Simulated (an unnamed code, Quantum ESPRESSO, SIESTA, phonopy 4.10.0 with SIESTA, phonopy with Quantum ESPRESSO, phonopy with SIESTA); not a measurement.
# Hf (Hafnium): what a setting does to phonons from forces, part 2 of 2

Which setting is enough for the force constants of Hf (Hafnium)?

Quantum ESPRESSO 7.5; DFT LDA, scalar-relativistic, plane waves, JTH PAW pseudopotentials (first level; the others are named where they enter).

So far, highest optical zone-centre mode (no LO-TO term) (cm⁻¹): step 5 (force constants by phonopy, Quantum ESPRESSO LDA (own cell)) 116; step 7 (from forces to phonons, energy shift 0.001 Ry) 129.

### Step 10. Force constants by phonopy, energy shift 0.005 Ry

Level of this step: DFT LDA, numerical atomic orbitals (DZP), PseudoDojo norm-conserving pseudopotentials converted to PSML (phonopy 4.10.0 with SIESTA).

The input, phonons.py:

```python
import numpy as np
import phonopy

ph = phonopy.load('phonopy_disp.yaml', produce_fc=False, is_nac=False)
f = np.load('forces.npy')
ph.forces = f - f.mean(axis=1, keepdims=True)
ph.produce_force_constants()
ph.symmetrize_force_constants()
ph.run_qpoints([[0, 0, 0]])
print('THz', np.round(ph.qpoints.frequencies[0], 3))
ph.set_irreps([0, 0, 0], degeneracy_tolerance=0.05)
ph.show_irreps()
```

Command:

```console
$ python phonons.py
```

What it wrote:

```text
THz [-0.     0.     0.     2.125  2.125  3.656]

-------------------------------
  Irreducible representations
-------------------------------
q-point: [0. 0. 0.]
Point group: 6/mmm
Point group at q-point: 6/mmm

Original rotation matrices:

     1         2         3         4         5         6
 --------  --------  --------  --------  --------  --------
  1  0  0  -1  0  0   1 -1  0  -1  1  0   0 -1  0   0  1  0
  0  1  0   0 -1  0   1  0  0  -1  0  0   1 -1  0  -1  1  0
  0  0  1   0  0 -1   0  0  1   0  0 -1   0  0  1   0  0 -1

     7         8         9        10        11        12
 --------  --------  --------  --------  --------  --------
[...]
13        14        15        16        17        18
 --------  --------  --------  --------  --------  --------
[...]
19        20        21        22        23        24
[...]
Transformation matrix:

 1.000  0.000  0.000
 0.000  1.000  0.000
 0.000  0.000  1.000

Rotation matrices after transformation matrix:

     E         i        C6        S3        C3        S6
[...]
C2        sgh       C3        S6        C6        S3
[...]
C2''       sgv       C2'       sgd      C2''       sgv
 --------  --------  --------  --------  --------  --------
[...]
C2'       sgd      C2''       sgv       C2'       sgd
 --------  --------  --------  --------  --------  --------
[...]
1  0  0  -1  0  0   1 -1  0  -1  1  0   0 -1  0   0  1  0
  0  0 -1   0  0  1   0  0 -1   0  0  1   0  0 -1   0  0  1

Character table:

  1 (   0.000): Not found. Try adjusting tolerance value in IRREPS.
    ( 3,   0.0) ( 3, 180.0) ( 2,   0.0) ( 2, 180.0) ( 0,   0.0) ( 0,   0.0)
    ( 1, 180.0) ( 1,   0.0) ( 0,   0.0) ( 0,   0.0) ( 2,   0.0) ( 2, 180.0)
    ( 1, 180.0) ( 1,   0.0) ( 1, 180.0) ( 1,   0.0) ( 1, 180.0) ( 1,   0.0)
[...]
4 (   2.125): E2g
[...]
6 (   3.656): B1g
[...]
( 1, 180.0) ( 1, 180.0) ( 1,   0.0) ( 1,   0.0) ( 1, 180.0) ( 1, 180.0)
    ( 1,   0.0) ( 1,   0.0) ( 1, 180.0) ( 1, 180.0) ( 1,   0.0) ( 1,   0.0)
```

The highest optical mode goes from 116 cm⁻¹ in the first run to 122 cm⁻¹ in the same cell.

### Step 11. Side by side: Quantum ESPRESSO LDA JTH PAW 40 (own cell) and SIESTA LDA DZP, shift 0.005 Ry

Modes are paired by rank here, not by symmetry.

Worked out from the results:

| Item | Value |
| --- | --- |
| root-mean-square difference | 3.42 cm⁻¹ |
| largest difference | 5.78 cm⁻¹ |

Mode numbers are those of the first run; the acoustic modes at Γ are left out. Frequencies side by side, by row:

```
q (reciprocal lattice)  mode  Quantum ESPRESSO LDA JTH PAW 40 (own cell) (cm⁻¹)  SIESTA LDA DZP, shift 0.005 Ry (cm⁻¹)
                 0 0 0     4                                              69.93                                  70.87
                 0 0 0     5                                              69.93                                  70.87
                 0 0 0     6                                              116.2                                    122
```

The largest difference on the solved modes is 5.8 cm⁻¹, 5.0 % of the first level's highest frequency, between 116 and 122 cm⁻¹ as paired by rank.

### Step 12. Forces on displaced atoms, energy shift 0.01 Ry

The input, forces.py:

```python
import os
import numpy as np
from ase.io import read, write
from ase.units import Rydberg
from ase.calculators.siesta import Siesta
from ase.calculators.siesta.parameters import Species
from glob import glob

def calculator(label):
    return Siesta(label='siesta', directory=label, command='mpirun -n 4 siesta < PREFIX.fdf > PREFIX.out', xc='PW92', basis_set='DZP',
                  energy_shift=0.01 * Rydberg, mesh_cutoff=800 * Rydberg, spin='non-polarized', pseudo_path=os.path.abspath('pseudo'), symlink_pseudos=True,
                  species=[Species(symbol=e, basis_set='DZP', pseudopotential=e + '.psml') for e in ['Hf']],
                  fdf_arguments={'kgrid.MonkhorstPack': ['15 0 0 0.0', '0 15 0 0.0', '0 0 8 0.0'], 'SCF.DM.Tolerance': 1e-6, 'MaxSCFIterations': 200, 'SCF.MustConverge': True,
                                 'ElectronicTemperature': '0.1 eV', 'SCF.Mixer.Weight': 0.2, 'SCF.Mixer.History': 8, 'Diag.ParallelOverK': True,
                                 'Grid.CellSampling': ['0.5 0.5 0.0', '0.5 0.0 0.5', '0.0 0.5 0.5']})

forces = []
for name in sorted(glob('POSCAR-*')):
    atoms = read(name, format='vasp')
    atoms.calc = calculator(name.replace('POSCAR', 'disp'))
    forces.append(atoms.get_forces())
    print(name, 'energy', round(atoms.get_potential_energy(), 6), 'eV  largest force', round(float(abs(forces[-1]).max()), 5), 'eV/A', flush=True)
np.save('forces.npy', np.array(forces))
```

The input, POSCAR:

```
Hf
 1.0000000000000000
     3.1189021285692355    0.0000000000000000    0.0000000000000000
    -1.5594510892846176    2.7010484608245608    0.0000000000000000
     0.0000000000000000    0.0000000000000000    4.9465798000000012
 Hf 
   2
Direct
  0.3333333333333334  0.6666666666666667  0.2500000000000000
  0.6666666666666666  0.3333333333333334  0.7500000000000000
```

The input, displace.py:

```python
import phonopy
from phonopy.interface.calculator import read_crystal_structure, write_supercells_with_displacements

cell, info = read_crystal_structure('POSCAR', interface_mode='vasp')
ph = phonopy.Phonopy(cell, supercell_matrix=[1, 1, 1], primitive_matrix='P')
ph.generate_displacements(distance=0.02)
write_supercells_with_displacements('vasp', ph.supercell, ph.supercells_with_displacements)
ph.save('phonopy_disp.yaml')
print(len(ph.supercells_with_displacements), 'displaced supercells of', len(ph.supercell), 'atoms')
```

Command:

```console
$ python displace.py
$ python forces.py
```

What it wrote:

```text
POSCAR-001 energy -3070.610711 eV  largest force 0.07995 eV/A
```

The largest force component is 0.080 eV/Å.

### Step 13. Force constants by phonopy, energy shift 0.01 Ry

phonons.py is that of step 10.

Command:

```console
$ python phonons.py
```

What it wrote:

```text
THz [0.    0.    0.    2.215 2.215 3.597]

-------------------------------
  Irreducible representations
-------------------------------
q-point: [0. 0. 0.]
Point group: 6/mmm
Point group at q-point: 6/mmm

Original rotation matrices:

     1         2         3         4         5         6
 --------  --------  --------  --------  --------  --------
  1  0  0  -1  0  0   1 -1  0  -1  1  0   0 -1  0   0  1  0
  0  1  0   0 -1  0   1  0  0  -1  0  0   1 -1  0  -1  1  0
  0  0  1   0  0 -1   0  0  1   0  0 -1   0  0  1   0  0 -1

     7         8         9        10        11        12
 --------  --------  --------  --------  --------  --------
[...]
13        14        15        16        17        18
 --------  --------  --------  --------  --------  --------
[...]
19        20        21        22        23        24
[...]
Transformation matrix:

 1.000  0.000  0.000
 0.000  1.000  0.000
 0.000  0.000  1.000

Rotation matrices after transformation matrix:

     E         i        C6        S3        C3        S6
[...]
C2        sgh       C3        S6        C6        S3
[...]
C2''       sgv       C2'       sgd      C2''       sgv
 --------  --------  --------  --------  --------  --------
[...]
C2'       sgd      C2''       sgv       C2'       sgd
 --------  --------  --------  --------  --------  --------
[...]
1  0  0  -1  0  0   1 -1  0  -1  1  0   0 -1  0   0  1  0
  0  0 -1   0  0  1   0  0 -1   0  0  1   0  0 -1   0  0  1

Character table:

  1 (  -0.000): Not found. Try adjusting tolerance value in IRREPS.
    ( 3,   0.0) ( 3, 180.0) ( 2,   0.0) ( 2, 180.0) ( 0,   0.0) ( 0,   0.0)
    ( 1, 180.0) ( 1,   0.0) ( 0,   0.0) ( 0,   0.0) ( 2,   0.0) ( 2, 180.0)
    ( 1, 180.0) ( 1,   0.0) ( 1, 180.0) ( 1,   0.0) ( 1, 180.0) ( 1,   0.0)
[...]
4 (   2.215): E2g
[...]
6 (   3.597): B1g
[...]
( 1, 180.0) ( 1, 180.0) ( 1,   0.0) ( 1,   0.0) ( 1, 180.0) ( 1, 180.0)
    ( 1,   0.0) ( 1,   0.0) ( 1, 180.0) ( 1, 180.0) ( 1,   0.0) ( 1,   0.0)
```

The highest optical mode goes from 116 cm⁻¹ in the first run to 120 cm⁻¹ in the same cell.

### Step 14. The two compared: Quantum ESPRESSO LDA JTH PAW 40 (own cell) and SIESTA LDA DZP, shift 0.01 Ry

Modes are paired by rank here, not by symmetry.

Worked out from the results:

- root-mean-square difference: 3.9 cm⁻¹
- largest difference: 3.95 cm⁻¹

Mode numbers are those of the first run; the acoustic modes at Γ are left out. Frequencies side by side, by row:

```
q (reciprocal lattice)  mode  Quantum ESPRESSO LDA JTH PAW 40 (own cell) (cm⁻¹)  SIESTA LDA DZP, shift 0.01 Ry (cm⁻¹)
                 0 0 0     4                                              69.93                                 73.88
                 0 0 0     5                                              69.93                                 73.88
                 0 0 0     6                                              116.2                                   120
```

The largest difference on the solved modes is 4.0 cm⁻¹, 3.4 % of the first level's highest frequency, between 70 and 74 cm⁻¹ as paired by rank.

### Step 15. Displaced cells, energy shift 0.02 Ry

forces.py: that of step 12 with these lines changed.

```diff
@@ -10,3 +10,3 @@
     return Siesta(label='siesta', directory=label, command='mpirun -n 4 siesta < PREFIX.fdf > PREFIX.out', xc='PW92', basis_set='DZP',
-                  energy_shift=0.01 * Rydberg, mesh_cutoff=800 * Rydberg, spin='non-polarized', pseudo_path=os.path.abspath('pseudo'), symlink_pseudos=True,
+                  energy_shift=0.02 * Rydberg, mesh_cutoff=800 * Rydberg, spin='non-polarized', pseudo_path=os.path.abspath('pseudo'), symlink_pseudos=True,
                   species=[Species(symbol=e, basis_set='DZP', pseudopotential=e + '.psml') for e in ['Hf']],
```

POSCAR is that of step 12.

displace.py is that of step 12.

Command:

```console
$ python displace.py
$ python forces.py
```

What it wrote:

```text
POSCAR-001 energy -3069.330218 eV  largest force 0.05414 eV/A
```

The largest force component is 0.054 eV/Å.

### Step 16. Force constants by phonopy, energy shift 0.02 Ry

phonons.py is that of step 13.

Command:

```console
$ python phonons.py
```

What it wrote:

```text
THz [-0.     0.     0.     1.625  1.625  2.958]

-------------------------------
  Irreducible representations
-------------------------------
q-point: [0. 0. 0.]
Point group: 6/mmm
Point group at q-point: 6/mmm

Original rotation matrices:

     1         2         3         4         5         6
 --------  --------  --------  --------  --------  --------
  1  0  0  -1  0  0   1 -1  0  -1  1  0   0 -1  0   0  1  0
  0  1  0   0 -1  0   1  0  0  -1  0  0   1 -1  0  -1  1  0
  0  0  1   0  0 -1   0  0  1   0  0 -1   0  0  1   0  0 -1

     7         8         9        10        11        12
 --------  --------  --------  --------  --------  --------
[...]
13        14        15        16        17        18
 --------  --------  --------  --------  --------  --------
[...]
19        20        21        22        23        24
[...]
Transformation matrix:

 1.000  0.000  0.000
 0.000  1.000  0.000
 0.000  0.000  1.000

Rotation matrices after transformation matrix:

     E         i        C6        S3        C3        S6
[...]
C2        sgh       C3        S6        C6        S3
[...]
C2''       sgv       C2'       sgd      C2''       sgv
 --------  --------  --------  --------  --------  --------
[...]
C2'       sgd      C2''       sgv       C2'       sgd
 --------  --------  --------  --------  --------  --------
[...]
1  0  0  -1  0  0   1 -1  0  -1  1  0   0 -1  0   0  1  0
  0  0 -1   0  0  1   0  0 -1   0  0  1   0  0 -1   0  0  1

Character table:

  1 (  -0.000): Not found. Try adjusting tolerance value in IRREPS.
    ( 3,   0.0) ( 3, 180.0) ( 2,   0.0) ( 2, 180.0) ( 0,   0.0) ( 0,   0.0)
    ( 1, 180.0) ( 1,   0.0) ( 0,   0.0) ( 0,   0.0) ( 2,   0.0) ( 2, 180.0)
    ( 1, 180.0) ( 1,   0.0) ( 1, 180.0) ( 1,   0.0) ( 1, 180.0) ( 1,   0.0)
[...]
4 (   1.625): E2g
[...]
6 (   2.958): B1g
[...]
( 1, 180.0) ( 1, 180.0) ( 1,   0.0) ( 1,   0.0) ( 1, 180.0) ( 1, 180.0)
    ( 1,   0.0) ( 1,   0.0) ( 1, 180.0) ( 1, 180.0) ( 1,   0.0) ( 1,   0.0)
```

The highest optical mode goes from 116 cm⁻¹ in the first run to 99 cm⁻¹ in the same cell.

### Step 17. Side by side: Quantum ESPRESSO LDA JTH PAW 40 (own cell) and SIESTA LDA DZP, shift 0.02 Ry

Modes are paired by rank here, not by symmetry.

Worked out from the results:

```yaml
root_mean_square_difference: 16.34 cm⁻¹
largest_difference: 17.51 cm⁻¹
```

Mode numbers are those of the first run; the acoustic modes at Γ are left out. Frequencies side by side, by row:

| q (reciprocal lattice) | mode | Quantum ESPRESSO LDA JTH PAW 40 (own cell) (cm⁻¹) | SIESTA LDA DZP, shift 0.02 Ry (cm⁻¹) |
| --- | --- | --- | --- |
| 0 0 0 | 4 | 69.93 | 54.2 |
| 0 0 0 | 5 | 69.93 | 54.2 |
| 0 0 0 | 6 | 116.2 | 98.68 |

The largest difference on the solved modes is 17.5 cm⁻¹, 15 % of the first level's highest frequency, between 116 and 99 cm⁻¹ as paired by rank.

### Step 18. Forces on displaced atoms, energy shift 0.05 Ry

forces.py: that of step 15 with these lines changed.

```diff
@@ -10,3 +10,3 @@
     return Siesta(label='siesta', directory=label, command='mpirun -n 4 siesta < PREFIX.fdf > PREFIX.out', xc='PW92', basis_set='DZP',
-                  energy_shift=0.02 * Rydberg, mesh_cutoff=800 * Rydberg, spin='non-polarized', pseudo_path=os.path.abspath('pseudo'), symlink_pseudos=True,
+                  energy_shift=0.05 * Rydberg, mesh_cutoff=800 * Rydberg, spin='non-polarized', pseudo_path=os.path.abspath('pseudo'), symlink_pseudos=True,
                   species=[Species(symbol=e, basis_set='DZP', pseudopotential=e + '.psml') for e in ['Hf']],
```

POSCAR is that of step 15.

displace.py is that of step 15.

Command:

```console
$ python displace.py
$ python forces.py
```

What it wrote:

```text
POSCAR-001 energy -3065.323299 eV  largest force 0.0841 eV/A
```

The largest force component is 0.084 eV/Å.

### Step 19. From forces to phonons, energy shift 0.05 Ry

phonons.py is that of step 16.

Command:

```console
$ python phonons.py
```

What it wrote:

```text
THz [-0.705 -0.705 -0.    -0.     0.     3.684]

-------------------------------
  Irreducible representations
-------------------------------
q-point: [0. 0. 0.]
Point group: 6/mmm
Point group at q-point: 6/mmm

Original rotation matrices:

     1         2         3         4         5         6
 --------  --------  --------  --------  --------  --------
  1  0  0  -1  0  0   1 -1  0  -1  1  0   0 -1  0   0  1  0
  0  1  0   0 -1  0   1  0  0  -1  0  0   1 -1  0  -1  1  0
  0  0  1   0  0 -1   0  0  1   0  0 -1   0  0  1   0  0 -1

     7         8         9        10        11        12
 --------  --------  --------  --------  --------  --------
[...]
13        14        15        16        17        18
 --------  --------  --------  --------  --------  --------
[...]
19        20        21        22        23        24
[...]
Transformation matrix:

 1.000  0.000  0.000
 0.000  1.000  0.000
 0.000  0.000  1.000

Rotation matrices after transformation matrix:

     E         i        C6        S3        C3        S6
[...]
C2        sgh       C3        S6        C6        S3
[...]
C2''       sgv       C2'       sgd      C2''       sgv
 --------  --------  --------  --------  --------  --------
[...]
C2'       sgd      C2''       sgv       C2'       sgd
 --------  --------  --------  --------  --------  --------
[...]
1  0  0  -1  0  0   1 -1  0  -1  1  0   0 -1  0   0  1  0
  0  0 -1   0  0  1   0  0 -1   0  0  1   0  0 -1   0  0  1

Character table:

  1 (  -0.705): E2g
    ( 2,   0.0) ( 2,   0.0) ( 1, 180.0) ( 1, 180.0) ( 1, 180.0) ( 1, 180.0)
    ( 2,   0.0) ( 2,   0.0) ( 1, 180.0) ( 1, 180.0) ( 1, 180.0) ( 1, 180.0)
    ( 0,   0.0) ( 0,   0.0) ( 0,   0.0) ( 0,   0.0) ( 0,   0.0) ( 0,   0.0)
[...]
3 (  -0.000): Not found. Try adjusting tolerance value in IRREPS.
[...]
6 (   3.684): B1g
[...]
( 1, 180.0) ( 1, 180.0) ( 1,   0.0) ( 1,   0.0) ( 1, 180.0) ( 1, 180.0)
    ( 1,   0.0) ( 1,   0.0) ( 1, 180.0) ( 1, 180.0) ( 1,   0.0) ( 1,   0.0)
```

The highest optical mode goes from 116 cm⁻¹ in the first run to 123 cm⁻¹ in the same cell. An imaginary mode of 24i cm⁻¹ appears.

### Step 20. The two compared: Quantum ESPRESSO LDA JTH PAW 40 (own cell) and SIESTA LDA DZP, shift 0.05 Ry

Modes are paired by rank here, not by symmetry.

Worked out from the results:

```
root-mean-square difference : 76.39 cm⁻¹
largest difference          : 93.44 cm⁻¹
```

Mode numbers are those of the first run; the acoustic modes at Γ are left out. Frequencies side by side, by row:

```
q (reciprocal lattice)  mode  Quantum ESPRESSO LDA JTH PAW 40 (own cell) (cm⁻¹)  SIESTA LDA DZP, shift 0.05 Ry (cm⁻¹)
                 0 0 0     4                                              69.93                                -23.51
                 0 0 0     5                                              69.93                                -23.51
                 0 0 0     6                                              116.2                                 122.9
```

The largest difference on the solved modes is 93.4 cm⁻¹, 80 % of the first level's highest frequency, between 70 and 24i cm⁻¹ as paired by rank.

### Step 21. All levels side by side

Results are set side by side.

Optical modes at the zone centre, no LO-TO term. Levels:

| level | volume (Å³/atom) | highest (cm⁻¹) | median (cm⁻¹) | lowest optical (cm⁻¹) | imaginary modes |
| --- | --- | --- | --- | --- | --- |
| Quantum ESPRESSO LDA JTH PAW 40 (own cell) | 20.84 | 116.2 | 69.9 | 69.9 | 0 |
| SIESTA LDA DZP, shift 0.001 Ry | 20.84 | 128.7 | 70.3 | 70.3 | 0 |
| SIESTA LDA DZP, shift 0.005 Ry | 20.84 | 122 | 70.9 | 70.9 | 0 |
| SIESTA LDA DZP, shift 0.01 Ry | 20.84 | 120 | 73.9 | 73.9 | 0 |
| SIESTA LDA DZP, shift 0.02 Ry | 20.84 | 98.7 | 54.2 | 54.2 | 0 |
| SIESTA LDA DZP, shift 0.05 Ry | 20.84 | 122.9 | -23.5 | -23.5 | 2 |

The highest mode spans 98.7 to 128.7 cm⁻¹ over the rows.

### Step 22. What came out

```yaml
space_group_after_relaxation: P6_3/mmc
highest_and_lowest_optical_mode_quantum_espresso_lda_jth_paw_40_own_cell: 116 and 70 cm⁻¹
highest_and_lowest_optical_mode_siesta_lda_dzp_shift_0p001_ry: 129 and 70 cm⁻¹
highest_and_lowest_optical_mode_siesta_lda_dzp_shift_0p005_ry: 122 and 71 cm⁻¹
highest_and_lowest_optical_mode_siesta_lda_dzp_shift_0p01_ry: 120 and 74 cm⁻¹
highest_and_lowest_optical_mode_siesta_lda_dzp_shift_0p02_ry: 99 and 54 cm⁻¹
highest_and_lowest_optical_mode_siesta_lda_dzp_shift_0p05_ry: 123 and -24 cm⁻¹
highest_optical_zone_centre_mode_no_lo_to_term_first_level: 116.2 cm⁻¹
```

No other member holds the modes within 1 cm⁻¹ of shift 0.001 Ry; the nearest moves one by 6.8 cm⁻¹, so the series doesn't show convergence. Against the plane-wave reference shift 0.001 Ry misses by 6.2 % of its highest frequency (root mean square), an offset that the series doesn't resolve (program, basis, potentials); shift 0.005 Ry comes nearer, at 2.9 %. With Quantum ESPRESSO LDA the optical modes of Hf (Hafnium) at the zone centre run from 70 to 116 cm⁻¹, so it is stable at Γ. Only SIESTA LDA DZP, shift 0.05 Ry has imaginary modes at the zone centre. All members share one cell. These are harmonic frequencies at zero temperature: anharmonic shifts and linewidths and thermal expansion are left out. Spin-orbit coupling is left out, which can matter for the heavy elements here. In a metal the frequencies hang on the k mesh and the smearing, most of all near Kohn anomalies. The unnamed code's run uses PAW files made for PBE under another functional. The electrons are smeared by 0.1 eV in the forces, which acts like an electron temperature; in a metal or semimetal, modes can move by several per cent with it and with the k mesh.

[Host names and launcher messages were left out of these logs when they were recorded.]

[Logs are printed without paths, hosts, clocks, repeated set-up lines and the standing remarks that a program may print on its own settings, such as how far it seeks lower states.]

[Hosts, paths, dates, database ids (printed as entryN), source tags and the programs' standing remarks are cut or masked in the printed files.]
